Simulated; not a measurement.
# The substitutional impurity Al_Si in SiC (P6_3mc) at charge +1, part 2 of 2

Aim: the structure, spin and electronic states of Al_Si in SiC (P6_3mc) with charge +1. The model is a cell of 108 host atoms with 1 Si taken out and 1 Al put in.

Plane-wave PAW DFT, r2SCAN and HSE06; relaxation and single points of a defect supercell at fixed charge in a uniform background.

So far. Step 4 (Single point on the relaxed structure): Under HSE06 at one point at (¼, ¼, ¼), the highest filled state is spin up, spread over 82 of 108 atoms, and the lowest empty one, 0.35 eV above it, is spin down, spread over 32 of 108 atoms.

In doubt: a hybrid run on one k-point (steps 3, 4), which bears on gaps, levels and energies.

## 4. Single point on the relaxed structure (continued)

Electrostatic potential energy in the ac plane at fractional y = 0.667, through the centre, with atoms of Si and C and Al within 0.45 Å of it. With pseudopotentials it is smooth inside the atoms' cores, unlike the true potential.

Ten even steps from '_' (-26 eV) to '@' (13 eV), each cell a mean:
```
::..++%%@@@@**::....::##@@@@%%++..::..--%%@@@@##--..
++##%%@@@@@@@@##++++##@@@@@@@@%%**++**%%@@@@@@@@%%**
__::##%%%%@@%%--____--%%%%%%@@##..____++%%%%%%%%++__
..--####**##%%++....++####**####--..::**##****##**::
@@@@%%######%%@@@@@@@@%%######%%@@@@@@@@%%####%%@@@@
@@@@@@@@@@@@@@@@@@@@@@@@@@@@@@@@@@@@@@@@@@@@@@@@@@@@
@@@@@@%%%%%%@@@@@@@@@@@@%%%%%%@@@@@@@@@@@@%%%%@@@@@@
@@@@%%##****%%@@@@@@@@%%****##%%@@@@@@@@##****##@@@@
@@@@%%######%%@@@@@@@@%%######%%@@@@@@@@%%####%%@@@@
@@@@@@@@@@@@@@@@@@@@@@@@@@@@@@@@@@@@@@@@@@@@@@@@@@@@
==**%%@@%%%%%%**==++##%%@@@@@@%%******##@@@@@@%%##++
==__==%%%%%%++..--::..**%%@@%%++##@@%%++##@@%%##::::
::..++%%@@%%**......::##@@@@%%****%%##++##@@@@##--..
++##%%@@@@@@%%##++++##@@@@@@@@%%##**##%%@@@@@@@@%%**
__::##@@%%%%%%--____==%%%%%%@@##::__::**@@%%%%%%++__
..==####**####==....++####**####..__..**##****##**::
@@@@%%##**##%%@@@@@@@@%%######%%%%%%%%@@%%####%%@@@@
@@@@@@@@@@@@@@@@@@@@@@@@@@@@@@@@@@@@@@@@@@@@@@@@@@@@
@@@@@@%%%%%%@@@@@@@@@@@@%%%%%%@@@@@@@@@@@@%%%%@@@@@@
@@@@%%##**##%%@@@@@@@@%%****##%%@@@@@@%%##****%%@@@@
@@@@%%######%%@@@@@@@@%%####%%%%@@@@@@%%%%####%%@@@@
@@@@@@@@@@@@@@@@@@@@@@@@@@@@@@@@@@@@@@@@@@@@@@@@@@@@
==**%%@@@@@@%%**====**%%@@@@@@%%++==++##%%@@@@%%##++
==..==%%%%%%++..----..**%%%%%%==..==..::##%%%%##::::
```
Columns run along a (9.2 Å; values clipped at the 3rd and 97th percentile), rows up along c (15.1 Å). Atoms in or near the plane, at fractional coordinates: Si at (0.00, 0.50), Si at (0.00, 0.00), C at (0.00, 0.87), C at (0.00, 0.37), Si at (0.33, 0.50), Si at (0.33, 0.00), C at (0.33, 0.87), C at (0.33, 0.37), Al at (0.67, 0.50), Si at (0.67, 0.00), C at (0.67, 0.87), C at (0.66, 0.37).

Valence density in the ac plane at fractional y = 0.667, through the centre, with atoms of Si and C and Al within 0.45 Å of it. It is the smooth field of the valence electrons, not physical close to the nuclei.

Ten even steps from '_' (0.1 e/Å³) to '@' (1.6 e/Å³), each cell a mean:
```
........____............____..............____......
++==..______..--++++--..______..==++==::________::==
@@%%==..__..--##@@@@**--..__..==%%@@@@++::....::++@@
%%##==::....--**%%%%**--....::==##%%%%++::....::++%%
....................................................
______......____________....______________....______
____..::--::..________..----::..________::----..____
____..--==--..________::--==--..______..::====::..__
______......____________......__________........____
________....____________....______________....______
......::::::..........::::......______....::::::....
__..::::::::::..____::::::......______....::::::::..
........____............______________________......
++--..______..--++++--..______..::----..______..::++
@@##--..__..--##@@@@**::..__..==%%@@%%==..__..::++@@
%%##==::..::--**%%%%**--....::++%%@@%%++::....--++%%
................................::::::..............
______......____________....______________....______
____..::----..________..----::..________::----..____
____..--==--..________::--==--..______..::====::..__
______......__________........__________........____
________....____________....______________....______
......::::::..........::::::::..........::::::::....
__..::::::::::..____::::::::::::..__..::::::::::::..
```
Columns run along a (9.2 Å), rows up along c (15.1 Å). Atoms in or near the plane, at fractional coordinates: Si at (0.00, 0.50), Si at (0.00, 0.00), C at (0.00, 0.87), C at (0.00, 0.37), Si at (0.33, 0.50), Si at (0.33, 0.00), C at (0.33, 0.87), C at (0.33, 0.37), Al at (0.67, 0.50), Si at (0.67, 0.00), C at (0.67, 0.87), C at (0.66, 0.37).

## 5. Results

```json
{
 "charge": "+1",
 "total moment": "2.00 μB, locked in the input",
 "energy gained in the first finished relaxation of this state as set up": "3.91 eV, from the randomly displaced start",
 "largest displacement from the ideal sites (HSE06)": "0.14 Å, counted against the far atoms",
 "neighbours of Al101 (HSE06)": "C 1.95, C 1.98, C 1.99, C 2.04, Si 3.05, Si 3.06, Si 3.07, Si 3.07, Si 3.09, Si 3.10, Si 3.10, Si 3.10, Si 3.10, Si 3.10 Å",
 "move of Al101 off its site": "0.02 Å",
 "highest filled state at the first k-point": "spin up, spread over 82 of 108 atoms",
 "lowest empty state at the first k-point": "0.35 eV above it, spin down, spread over 32 of 108 atoms",
 "largest moment in an atom's sphere": "0.20 μB on C71, 2.0 Å from the centre",
 "largest contact hyperfine coupling": "-36 MHz (27Al, Al101)"
}
```

What this shows: At charge +1 the cell relaxes by 3.91 eV from its start (a figure that depends in part on that start) in its first finished relaxation; after the last one (HSE06) atoms stand up to 0.14 Å from the ideal sites; at the first k-point the highest filled state is spread over 82 of 108 atoms and the lowest empty one lies 0.35 eV above it. The energy fell by 3.907 eV from the randomly displaced start; against the sites as typed, C71 ends farthest off, by 0.11 Å, once the mean shift is taken out. Under HSE06, first to last step the energy falls by 0.016 eV; the largest move, 0.019 Å, is that of C71. Keep in mind: one k-point off the zone centre stands for the whole zone.

Wall times in the study that this comes from, which may hold more runs than are used here, on shared hosts:

| run | level | formula | atoms | charge | k-mesh | cutoff | hardware | runs | wall time |
| --- | --- | --- | --- | --- | --- | --- | --- | --- | --- |
| relaxation of atoms | r2SCAN | AlSi53C54 | 108 | -1 to +1 | 1×1×1 | 500 eV | 8 threads of Arm Neoverse V2 | 2 | 76 to 96 s each |
| relaxation of atoms | r2SCAN, spin-polarised | AlSi53C54 | 108 | 0 to +1 | 1×1×1 | 500 eV | 8 threads of Arm Neoverse V2 | 2 | 4.1 to 4.4 min each |
| write-host-input (post-processing) | – | SiC | 12 | 0 | – | – | 8 threads of Arm Neoverse V2 | 3 | 0.36 to 1.3 s each |
| relaxation of atoms | r2SCAN | SiC | 12 | 0 | 3×3×1 | 500 eV | 8 threads of Arm Neoverse V2 | 1 | 3.1 s |
| relaxation of atoms | HSE06 | AlSi53C54 | 108 | -1 to +1 | 1×1×1 | 420 eV | 8 threads of Arm Neoverse V2 | 2 | 6 to 21 min each |
| relaxation of atoms | HSE06, spin-polarised | AlSi53C54 | 108 | 0 to +1 | 1×1×1 | 420 eV | 8 threads of Arm Neoverse V2 | 2 | 30 to 34 min each |
| relaxation of atoms | HSE06 | SiC | 108 | 0 | 1×1×1 | 420 eV | 8 threads of Arm Neoverse V2 | 1 | 8.7 min |
| SCF, from a saved state | HSE06 | AlSi53C54 | 108 | -1 to +1 | 1×1×1 | 420 eV | 8 threads of Arm Neoverse V2 | 2 | 2.5 to 2.8 min each |
| SCF and fields at the nuclei, from a saved state | HSE06, spin-polarised | AlSi53C54 | 108 | 0 to +1 | 1×1×1 | 420 eV | 8 threads of Arm Neoverse V2 | 2 | 6.1 min each |
| SCF | HSE06 | SiC | 108 | 0 | 1×1×1 | 420 eV | 8 threads of Arm Neoverse V2 | 2 | 83 s to 4 min each |
| place-levels (post-processing) | HSE06 | AlSi53C54 | 108 | 0 | – | – | 8 threads of Arm Neoverse V2 | 1 | 0.31 s |
| cell relaxation | r2SCAN | SiC | 12 | 0 | 10×10×2 | 500 eV | 4 threads of AMD EPYC 7R43 (Zen 3) | 1 | 21 s |
| DFPT phonons | PBEsol | SiC | 12 | 0 | 9×9×2 | 420 eV | 4 threads of AMD EPYC 7R43 (Zen 3) | 1 | 2.3 min |
| relaxation of atoms | r2SCAN | SiC | 108 | 0 | 1×1×1 | 500 eV | 8 threads of Arm Neoverse V2 | 1 | 34 s |

Each time is that of one step. Some steps read the files of earlier runs, which need not all be listed here.

[Logs are printed without paths, hosts, clocks, repeated set-up lines and the standing remarks that a program may print on its own settings, such as how far it seeks lower states.]

[Hosts, paths, dates, database ids (printed as entryN), source tags and the programs' standing remarks are cut or masked in the printed files.]

[A defect's name tells the site on which it was built; relaxed atoms can leave that site.]

[For some hosts the program warned that the k-mesh of the response run may be too coarse for force constants and the static dielectric constant; such warnings are not shown here.]
